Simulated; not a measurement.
# AlN (P6_3mc): Ca_Al, q = −1

One charge state (−1) of a substitutional impurity in AlN (P6_3mc), run in a cell of 72 host atoms with 1 Al taken out and 1 Ca put in.

Method: plane-wave PAW DFT, r2SCAN and HSE06; relaxation and single points of a defect supercell at fixed charge in a uniform background.

### 1. The starting structure

The cell holds 72 atoms: 35 Al, 36 N and 1 Ca. Its edges and angles: a = 9.320 Å, b = 9.320 Å, c = 9.956 Å, α = 90.0°, β = 90.0°, γ = 120.0°. It derives from AlN (space group P6_3mc). Nearest the centre at fractional (0.444, 0.556, 0.500): Ca34 at 0.00 Å, N11 at 1.89 Å, N43 at 1.89 Å, N35 at 1.89 Å, N40 at 1.90 Å, Al9 at 3.07 Å, Al13 at 3.07 Å, Al41 at 3.07 Å. The cell carries charge −1.

Structure file:

```xyz
72
Lattice="9.3196 0.0000 0.0000 -4.6598 8.0710 0.0000 0.0000 0.0000 9.9565" Properties=species:S:1:pos:R:3 pbc="T T T"
Al    1.5533    0.8968    2.4852
Al    0.0000    1.7936    4.9743
N     1.5533    0.8968    4.3848
N     0.0000    1.7936    1.8957
Al    1.5533    0.8968    7.4634
Al    0.0000    1.7936    9.9525
N     1.5533    0.8968    9.3631
N     0.0000    1.7936    6.8739
Al    0.0000    3.5871    2.4852
Al   -1.5533    4.4839    4.9743
N     0.0000    3.5871    4.3848
N    -1.5533    4.4839    1.8957
Al    0.0000    3.5871    7.4634
Al   -1.5533    4.4839    9.9525
N     0.0000    3.5871    9.3631
N    -1.5533    4.4839    6.8739
Al   -1.5533    6.2774    2.4852
Al   -3.1065    7.1742    4.9743
N    -1.5533    6.2774    4.3848
N    -3.1065    7.1742    1.8957
Al   -1.5533    6.2774    7.4634
Al   -3.1065    7.1742    9.9525
N    -1.5533    6.2774    9.3631
N    -3.1065    7.1742    6.8739
Al    4.6598    0.8968    2.4852
Al    3.1065    1.7936    4.9743
N     4.6598    0.8968    4.3848
N     3.1065    1.7936    1.8957
Al    4.6598    0.8968    7.4634
Al    3.1065    1.7936    9.9525
N     4.6598    0.8968    9.3631
N     3.1065    1.7936    6.8739
Al    3.1065    3.5871    2.4852
Ca    1.5533    4.4839    4.9743
N     3.1065    3.5871    4.3848
N     1.5533    4.4839    1.8957
Al    3.1065    3.5871    7.4634
Al    1.5533    4.4839    9.9525
N     3.1065    3.5871    9.3631
N     1.5533    4.4839    6.8739
Al    1.5533    6.2774    2.4852
Al    0.0000    7.1742    4.9743
N     1.5533    6.2774    4.3848
N     0.0000    7.1742    1.8957
Al    1.5533    6.2774    7.4634
Al    0.0000    7.1742    9.9525
N     1.5533    6.2774    9.3631
N     0.0000    7.1742    6.8739
Al    7.7663    0.8968    2.4852
Al    6.2130    1.7936    4.9743
N     7.7663    0.8968    4.3848
N     6.2130    1.7936    1.8957
Al    7.7663    0.8968    7.4634
Al    6.2130    1.7936    9.9525
N     7.7663    0.8968    9.3631
N     6.2130    1.7936    6.8739
Al    6.2130    3.5871    2.4852
Al    4.6598    4.4839    4.9743
N     6.2130    3.5871    4.3848
N     4.6598    4.4839    1.8957
Al    6.2130    3.5871    7.4634
Al    4.6598    4.4839    9.9525
N     6.2130    3.5871    9.3631
N     4.6598    4.4839    6.8739
Al    4.6598    6.2774    2.4852
Al    3.1065    7.1742    4.9743
N     4.6598    6.2774    4.3848
N     3.1065    7.1742    1.8957
Al    4.6598    6.2774    7.4634
Al    3.1065    7.1742    9.9525
N     4.6598    6.2774    9.3631
N     3.1065    7.1742    6.8739
```

The host's dielectric constants go in as inputs: (4.49, 4.49, 4.72) for the electrons alone, (8.15, 8.15, 9.65) with the ions, computed on the host (DFPT, PBEsol, on the r2SCAN cell), and a cell off the functional's own equilibrium shifts the ionic part.

The cell's shortest repeat is 9.3 Å.

### 2. Relaxing the atoms, r2SCAN

Random displacements of about 0.05 Å break the site symmetry at the start, so that the relaxation can reach a distorted minimum if there is one. Forces are taken at one point at (¼, ¼, ¼). The cell holds 1 electron more than the neutral one, with a uniform background that keeps it neutral on the whole.

Input file qm1.relax/input.yaml:

```yaml
crystal:
  lattice:
    - [3.10652185, 3.0e-08, 0.0]
    - [-1.55326095, 2.69032682, 0.0]
    - [0.0, 0.0, 4.97823886]
  atoms:
    - { symbol: Al, position: [0.666667, 0.333333, 0.499203] }
    - { symbol: Al, position: [0.333333, 0.666667, 0.999203] }
    - { symbol: "N", position: [0.666667, 0.333333, 0.880797] }
    - { symbol: "N", position: [0.333333, 0.666667, 0.380797] }
  supercell: [3, 3, 2]
  defects: [{ substitution: { at: 33, symbol: Ca } }]
total_charge: -1
basis:
  ecutwfc: 500
  xc_grid: 2
hamiltonian:
  xc: r2scan
  pseudopotentials: { kind: paw, paw: { folder: soft_1 } }
kpoints:
  mp_grid: { grid: [1, 1, 1], shift: [0.25, 0.25, 0.25] }
scf:
  occupations: { method: fixed }
  max_iter: 100
output:
  forces: true
  charged_corrections:
    epsilon: [4.49, 4.49, 4.72]
    static_epsilon: [8.15, 8.15, 9.65]
    defect_position: [0.444444, 0.555556, 0.499602]
relax:
  f_tol: 0.02
  max_steps: 60
  random_displacement: { amplitude: 0.05, seed: 9860 }
checkpoint:
  write: "../qm1.relax.run"
  compress: false
  write_wavefunctions: true
  write_every: 100000
```

On the command line:

```sh
$ dft run input.yaml --threads 8 --pin off --max-ram 18841MiB --backend cpu --events-out ev --progress --plain --runs-dir out
```

Numbers of over 12 decimals in the logs are rounded to 6 here.

Output:

```text
[... repeated set-up lines and file paths are left out, and long positions are rounded to six places ...]
Engine: dft, aarch64-unknown-linux-gnu
Pseudopotentials: kind: paw
Pseudopotential: Al, paw, valence charge 3, recommended cutoff 500 eV (meta_gga), soft_1/Al.paw
Pseudopotential: N, paw, valence charge 5, recommended cutoff 500 eV (meta_gga), soft_1/N.paw
Pseudopotential: Ca, paw, valence charge 10, recommended cutoff 500 eV (meta_gga), soft_1/Ca.paw
Functional definition: r2SCAN
  parameter k0 = 0.174
  parameter k1 = 0.065
  parameter a1 = 4.9479
  exchange = r2scan_x(k0 = k0, k1 = k1, a1 = a1)
  correlation = r2scan_c
Crystal: 72 atoms, lattice volume = 748.907 Å³
Basis set: ecut = 500 eV, 18913 PW (Γ), exchange–correlation on 144×144×150 points (8 copies of the dense FFT grid, shifted against one another)
Bands: 220, of which v1, the nominal top of the filled ones, is band 148 counted from 1 (147 counted from 0)
Symmetry: 1 space group operations
k-points: 1
Non-local potential: Al, projectors of the file, l = 0: 2, l = 1: 2, l = 2: 1
Non-local potential: N, projectors of the file, l = 0: 2, l = 1: 2, l = 2: 1
Non-local potential: Ca, projectors of the file, l = 0: 3, l = 1: 2, l = 2: 2
PAW form: soft (Blöchl's): semilocal exchange-correlation on the pseudo side does not see the compensation charge
PAW frozen core: Al, regenerated for the run's functional (the file was generated under x = pbe(κ = 0.804, μ = 0.219515), c = pbe(β = 0.066725))
PAW frozen core: N, regenerated for the run's functional (the file was generated under x = pbe(κ = 0.804, μ = 0.219515), c = pbe(β = 0.066725))
PAW frozen core: Ca, regenerated for the run's functional (the file was generated under x = pbe(κ = 0.804, μ = 0.219515), c = pbe(β = 0.066725))
PAW one-centre angular grid: Al, 302 points (default); XC on 160 Gauss nodes
PAW one-centre angular grid: N, 302 points (default); XC on 160 Gauss nodes
PAW one-centre angular grid: Ca, 302 points (default); XC on 160 Gauss nodes
Initial density: superposition of atomic densities (chi_scale 0.1, normalization cell, long waves kept (reshape's long-wave potential 0.28 eV rms))
Initial wavefunctions: pseudopotential atomic-orbital guess
Functional: x = r2scan, c = r2scan; τ floored in thin density (d = 2e-4 eV/Å³)
SCF iter   1: F=—  HF=-34732.129077 eV  |F-HF|=—  |Δ(HF+E_count)|=         —  Δρ=1.33e-1  dr2=1.86e2  dr2_τ=1.95e1  ethr=3.10e-3  ⟨swp⟩=7.0  Hψ=726  notcnv=0  defer=69
preconditioner: auto → Resta (q_TF=auto, 2.337 Å⁻¹)  ε∞=3.3  [insulator: Δε(μ)=5.436 eV  Ē_g=15.067 eV  n_scr=162 (ndim 8)  ℏωp=23.0 eV  f_vac=0.000  ε∞_Penn≈3.3]
SCF iter   2: F=—  HF=-34685.541836 eV  |F-HF|=—  |Δ(HF+E_count)|=    4.66e1  Δρ=4.75e-2  dr2=1.59e1  dr2_τ=3.44e0  ethr=3.10e-3  ⟨swp⟩=7.0  Hψ=400  notcnv=0  defer=68
SCF iter   3: F=—  HF=-34688.104668 eV  |F-HF|=—  |Δ(HF+E_count)|=    2.56e0  Δρ=2.33e-2  dr2=2.82e0  dr2_τ=1.77e-1  ethr=3.10e-3  ⟨swp⟩=3.0  Hψ=380  notcnv=0  defer=70
SCF iter   4: F=—  HF=-34688.346893 eV  |F-HF|=—  |Δ(HF+E_count)|=   2.42e-1  Δρ=4.29e-3  dr2=1.17e-1  dr2_τ=2.61e-2  ethr=9.53e-4  ⟨swp⟩=5.0  Hψ=372  notcnv=0  defer=69
SCF iter   5: F=—  HF=-34688.342461 eV  |F-HF|=—  |Δ(HF+E_count)|=   4.43e-3  Δρ=1.44e-3  dr2=1.43e-2  dr2_τ=2.69e-3  ethr=3.96e-5  ⟨swp⟩=5.0  Hψ=309  notcnv=0  defer=70
SCF iter   6: F=—  HF=-34688.341627 eV  |F-HF|=—  |Δ(HF+E_count)|=   8.34e-4  Δρ=4.03e-4  dr2=9.14e-4  dr2_τ=1.31e-4  ethr=4.82e-6  ⟨swp⟩=2.0  Hψ=377  notcnv=0  defer=70
SCF iter   7: F=—  HF=-34688.341460 eV  |F-HF|=—  |Δ(HF+E_count)|=   1.66e-4  Δρ=9.80e-5  dr2=7.04e-5  dr2_τ=6.05e-6  ethr=3.09e-7  ⟨swp⟩=2.0  Hψ=264  notcnv=0  defer=70
SCF iter   8: F=—  HF=-34688.341477 eV  |F-HF|=—  |Δ(HF+E_count)|=   1.67e-5  Δρ=4.06e-5  dr2=1.19e-5  dr2_τ=1.95e-6  ethr=3.38e-9  ⟨swp⟩=5.0  Hψ=631  notcnv=0
SCF iter   9: F=-34688.341475 eV  HF=-34688.341475 eV  |F-HF|=2.87e-8  |Δ(HF+E_count)|=   1.81e-6  Δρ=6.25e-6  dr2=1.90e-7  dr2_τ=2.94e-8  ethr=3.38e-9  ⟨swp⟩=4.0  Hψ=523  notcnv=0
SCF 1 converged in 9 iterations: F = -34688.341475 eV  dr2 = 1.90e-7
  greatest PAW one-centre occupation: 0.996 electrons in one spin orbital (limit 2), on the Ca atom at site 33 (counted from 0), in its partial waves of l = 0
relax step   1: F+E_penalty+E_count = -34688.34147539 eV  Δ(F+E_penalty+E_count) = +0.000e0 eV  max|allowed force component| = 8.939e0 eV/Å  Δτ_max = 0.0000 Å  (9 SCF iters, dr2 threshold 1.00e-5 eV, accepted)
[... the SCF cycles and remarks between the steps are left out from here to the last step ...]
relax step   2: F+E_penalty+E_count = -34693.91248772 eV  Δ(F+E_penalty+E_count) = -5.571e0 eV  max|allowed force component| = 3.088e0 eV/Å  Δτ_max = 0.1917 Å  (6 SCF iters, dr2 threshold 1.00e-4 eV, accepted)
relax step   3: F+E_penalty+E_count = -34695.30079920 eV  Δ(F+E_penalty+E_count) = -1.388e0 eV  max|allowed force component| = 3.291e-1 eV/Å  Δτ_max = 0.1679 Å  (6 SCF iters, dr2 threshold 1.00e-4 eV, accepted)
relax step   4: F+E_penalty+E_count = -34695.33358812 eV  Δ(F+E_penalty+E_count) = -3.279e-2 eV  max|allowed force component| = 8.691e-2 eV/Å  Δτ_max = 0.0165 Å  (5 SCF iters, dr2 threshold 6.77e-6 eV, accepted)
relax step   5: F+E_penalty+E_count = -34695.33528443 eV  Δ(F+E_penalty+E_count) = -1.696e-3 eV  max|allowed force component| = 2.696e-2 eV/Å  Δτ_max = 0.0046 Å  (5 SCF iters, dr2 threshold 4.72e-7 eV, accepted)
relax step   6: F+E_penalty+E_count = -34695.33538690 eV  Δ(F+E_penalty+E_count) = -1.025e-4 eV  max|allowed force component| = 3.584e-2 eV/Å  Δτ_max = 0.0039 Å  (5 SCF iters, accepted)
relax step   7: F+E_penalty+E_count = -34695.33331791 eV  Δ(F+E_penalty+E_count) = +2.069e-3 eV  max|allowed force component| = 8.613e-2 eV/Å  Δτ_max = 0.0060 Å  (6 SCF iters, rejected (line search))
SCF iter   1: F=—  HF=-34695.336320 eV  |F-HF|=—  |Δ(HF+E_count)|=         —  Δρ=4.23e-4  dr2=1.67e-3  dr2_τ=6.53e-3  ethr=5.70e-6  ⟨swp⟩=5.0  Hψ=429  notcnv=0  defer=70
SCF iter   2: F=—  HF=-34695.336172 eV  |F-HF|=—  |Δ(HF+E_count)|=   1.47e-4  Δρ=2.42e-4  dr2=5.19e-4  dr2_τ=8.33e-6  ethr=5.66e-7  ⟨swp⟩=2.0  Hψ=377  notcnv=0  defer=70
SCF iter   3: F=—  HF=-34695.336029 eV  |F-HF|=—  |Δ(HF+E_count)|=   1.43e-4  Δρ=5.24e-5  dr2=1.37e-5  dr2_τ=3.12e-6  ethr=1.75e-7  ⟨swp⟩=2.0  Hψ=303  notcnv=0  defer=64
SCF iter   4: F=—  HF=-34695.335481 eV  |F-HF|=—  |Δ(HF+E_count)|=   5.48e-4  Δρ=2.15e-5  dr2=2.10e-6  dr2_τ=2.83e-7  ethr=4.62e-9  ⟨swp⟩=2.0  Hψ=303  notcnv=0  defer=64
SCF iter   5: F=—  HF=-34695.335482 eV  |F-HF|=—  |Δ(HF+E_count)|=   9.94e-7  Δρ=5.82e-6  dr2=2.13e-7  dr2_τ=2.46e-8  ethr=7.09e-10  ⟨swp⟩=2.0  Hψ=304  notcnv=0  defer=64
SCF iter   6: F=-34695.335483 eV  HF=-34695.335483 eV  |F-HF|=4.01e-9  |Δ(HF+E_count)|=   2.47e-8  Δρ=1.65e-6  dr2=1.70e-8  dr2_τ=8.44e-10  ethr=3.38e-11  ⟨swp⟩=3.0  Hψ=520  notcnv=0
SCF 8 converged in 6 iterations: F = -34695.335483 eV  dr2 = 1.70e-8
relax step   8: F+E_penalty+E_count = -34695.33548250 eV  Δ(F+E_penalty+E_count) = -9.560e-5 eV  max|allowed force component| = 4.167e-3 eV/Å  Δτ_max = 0.0019 Å  (6 SCF iters, accepted)
NSCF: frozen V_eff on 1 k-points
the band table was solved once a step of the walk had ended and its energy, with any forces and stress, was formed, with the checks that follow a solve (1197 applications of the Hamiltonian). They found nothing against the state; [...]
iter 1 solved again at ethr=5.73e-12 eV; its pass at ethr=3.10e-3 eV (dr2=1.70e-8 eV) is discarded
SCF iter   1: F=—  HF=-34695.335483 eV  |F-HF|=—  |Δ(HF+E_count)|=         —  Δρ=1.65e-6  dr2=1.70e-8  dr2_τ=8.44e-10  ethr=5.73e-12  ⟨swp⟩=1.0  Hψ=610  notcnv=0
SCF iter   2: F=-34695.335483 eV  HF=-34695.335483 eV  |F-HF|=8.00e-11  |Δ(HF+E_count)|=   1.17e-9  Δρ=9.36e-7  dr2=5.10e-9  dr2_τ=2.59e-10  ethr=5.73e-12  ⟨swp⟩=3.0  Hψ=373  notcnv=0
SCF 9 converged in 2 iterations: F = -34695.335483 eV  dr2 = 5.10e-9
NSCF: frozen V_eff on 1 k-points
the band table was solved once a step of the walk had ended and its energy, with any forces and stress, was formed, with the checks that follow a solve (788 applications of the Hamiltonian). They found nothing against the state; [...]
SCF converged after 2 iterations
Free energy (F): -34695.335483 eV
Harris-Foulkes:  -34695.335483 eV  (|F-HF|=8.00e-11)
Internal energy: -34695.335483 eV  (E = F + TS)
E sigma→0 (E₀):  -34695.335483 eV
Fermi energy:    7.616654 eV
--- Per-component energies (eV) ---
  E_band       = 332.433174
  E_kinetic    = 5946.886375
  E_local      = -8335.745530  (includes V_loc(G=0)·N_el)
  E_nonlocal   = 1657.709591
  E_hartree    = 3099.602766
  E_xc         = -3575.101481
  E_vxc        = -4415.199463  (∫ρ·V_xc dr)
  E_paw        = -22179.915736  (= ΣΔE_a)
  E_vpaw       = -957.153832  (= ΣTr[D̂ρ^β])
  E_aug_tail   = 0.000360  (compensation charges beyond the density's cutoff)
  E_vtau       = 236.730104  (kinetic-family band-sum trace: ∫τ·v_τ [+ j·A + Jᵃ·Aᵃ] dr)
  E_ewald      = -11305.383044
  E_core_change = -3.388782  (= ΣΔE_core)
  E_smearing   = -0.000000  (= −TS)
  E_closure    = -0.000000  (closes the sum)
  E_deformation_potential = -17.488288  (in the stress; not in F)
  Σ components = -34695.335483   (vs F -34695.335483, Δ=0.00e0)
--- Forces (eV/Å), atoms counted from 1 ---
  atom   1  Al    -0.00027722    -0.00000904    -0.00047440
  atom   2  Al    -0.00078536    -0.00088784    -0.00092530
  [... 6 atoms left out ...]
  atom   9  Al    -0.00061349    -0.00036536    -0.00148012
  [... 1 atom left out ...]
  atom  11  N     -0.00041617    -0.00018321    -0.00024131
  [... 1 atom left out ...]
  atom  13  Al    -0.00130086    -0.00163499     0.00078753
  [... 20 atoms left out ...]
  atom  34  Ca    -0.00075889     0.00013701     0.00400922
  atom  35  N      0.00141781    -0.00036440    -0.00095156
  [... 1 atom left out ...]
  atom  37  Al     0.00128323    -0.00123456     0.00094610
  [... 2 atoms left out ...]
  atom  40  N      0.00012780     0.00034900     0.00141684
  atom  41  Al     0.00013515    -0.00100018    -0.00029693
  [... 1 atom left out ...]
  atom  43  N      0.00012836     0.00152339    -0.00132335
  [... 1 atom left out ...]
  atom  45  Al    -0.00018695     0.00109354     0.00144522
  [... 27 atoms left out ...]
  max |Σ_I F_I| component: 1.31e-2 eV/Å
--- Charged-cell corrections in eV (Makov–Payne, q = -1.000 e, ε = [8.150, 8.150, 9.650]) ---
  F (periodic)     = -34695.335483  (uncorrected; the corrections below are reported, never added to it)
  E_corr1          = +0.262777  (monopole, q²α_M/2ε̄L, of the cell on which ε is isotropic)
  F Makov-Payne    = -34695.072705  (F + E_corr1; no measured alignment; for a localised charge, not one spread in a band: unchecked)
  no potential alignment in this run, which stands beside a crystal: run the host's input off dft write-host-input, and read the two finished runs by dft place-levels (neither reads a slab, a wire or a sheet, whose cell leaves a vacuum)
--- Band table (eV) ---
  k-point 0: bands = ["-30.9616", "-11.5836", "-11.5799", "-11.5255", [... 212 left out ...] "17.9604", "17.9938", "18.1272", "18.2245"]
--- Relaxed structure (8 steps of the walk, 7 accepted, 0 SCFs on fresh bases) ---
  F+E_penalty+E_count = -34695.33548250 eV   max|allowed force component| = 4.167e-3 eV/Å
  atoms:
    - { symbol: Al, position: [0.222029, 0.111266, 0.250583] }
    - { symbol: Al, position: [0.107135, 0.221385, 0.499076] }
    [... 6 atoms left out ...]
    - { symbol: Al, position: [0.216876, 0.442055, 0.247220] }
    [... 1 atom left out ...]
    - { symbol: N, position: [0.189498, 0.428571, 0.430029] }
    [... 1 atom left out ...]
    - { symbol: Al, position: [0.220756, 0.443978, 0.757033] }
    [... 20 atoms left out ...]
    - { symbol: Ca, position: [0.444401, 0.555323, 0.499141] }
    - { symbol: N, position: [0.571172, 0.428563, 0.430006] }
    [... 1 atom left out ...]
    - { symbol: Al, position: [0.555882, 0.443877, 0.757088] }
    [... 2 atoms left out ...]
    - { symbol: N, position: [0.444335, 0.555449, 0.722239] }
    - { symbol: Al, position: [0.557693, 0.782877, 0.247232] }
    [... 1 atom left out ...]
    - { symbol: N, position: [0.571164, 0.810240, 0.430053] }
    [... 1 atom left out ...]
    - { symbol: Al, position: [0.555787, 0.779023, 0.757020] }
    [... 27 atoms left out ...]
```

The job ended after 61 s (8 threads of Arm Neoverse V1, shared host; peak memory 1.7 GiB; 7.4 min of CPU time).

Relaxation path:

```
step  energy less that of the first step (eV)  largest force component (eV/Å)
   1                                   0.0000                          8.9387
   2                                  -5.5710                          3.0879
   3                                  -6.9593                          0.3291
   4                                  -6.9921                          0.0869
   5                                  -6.9938                          0.0270
   6                                  -6.9939                          0.0358
   7                                  -6.9918                          0.0861
   8                                  -6.9940                          0.0042
```

Relaxation step 7 was tried and not accepted.

The atoms that moved most (Å, from the sites as typed, ahead of the random displacement, the mean shift of all atoms taken out):

```
atom      dx      dy      dz  length
 N40   0.002  -0.001   0.311   0.311
 N11  -0.228  -0.128  -0.110   0.284
 N43  -0.003   0.262  -0.110   0.284
 N35   0.223  -0.129  -0.110   0.280
 N15  -0.033  -0.015   0.059   0.069
 N47  -0.003   0.036   0.059   0.069
Al37   0.009  -0.005   0.068   0.069
Al13  -0.008  -0.004   0.067   0.068
```

The largest force component ends at 0.0042 eV/Å, within the tolerance of 0.02 eV/Å. The energy fell by 6.99 eV, counted from the randomly displaced start.

Neighbours of Ca34 at the end:

```
atom  distance (Å)
 N35         2.159
 N11         2.169
 N43         2.169
 N40         2.221
 N36         3.046
Al33         3.107
 Al9         3.109
Al41         3.109
Al26         3.125
Al58         3.125
 Al2         3.128
Al66         3.128
Al10         3.132
Al42         3.132
Al37         3.136
Al13         3.139
```

(Continued in part 2 of 2.)

[Logs are printed without paths, hosts, clocks, repeated set-up lines and the standing remarks that a program may print on its own settings, such as how far it seeks lower states.]

[Hosts, paths, dates, database ids (printed as entryN), source tags and the programs' standing remarks are cut or masked in the printed files.]

[A defect's name tells the site on which it was built; relaxed atoms can leave that site.]

[For some hosts the program warned that the k-mesh of the response run may be too coarse for force constants and the static dielectric constant; such warnings are not shown here.]
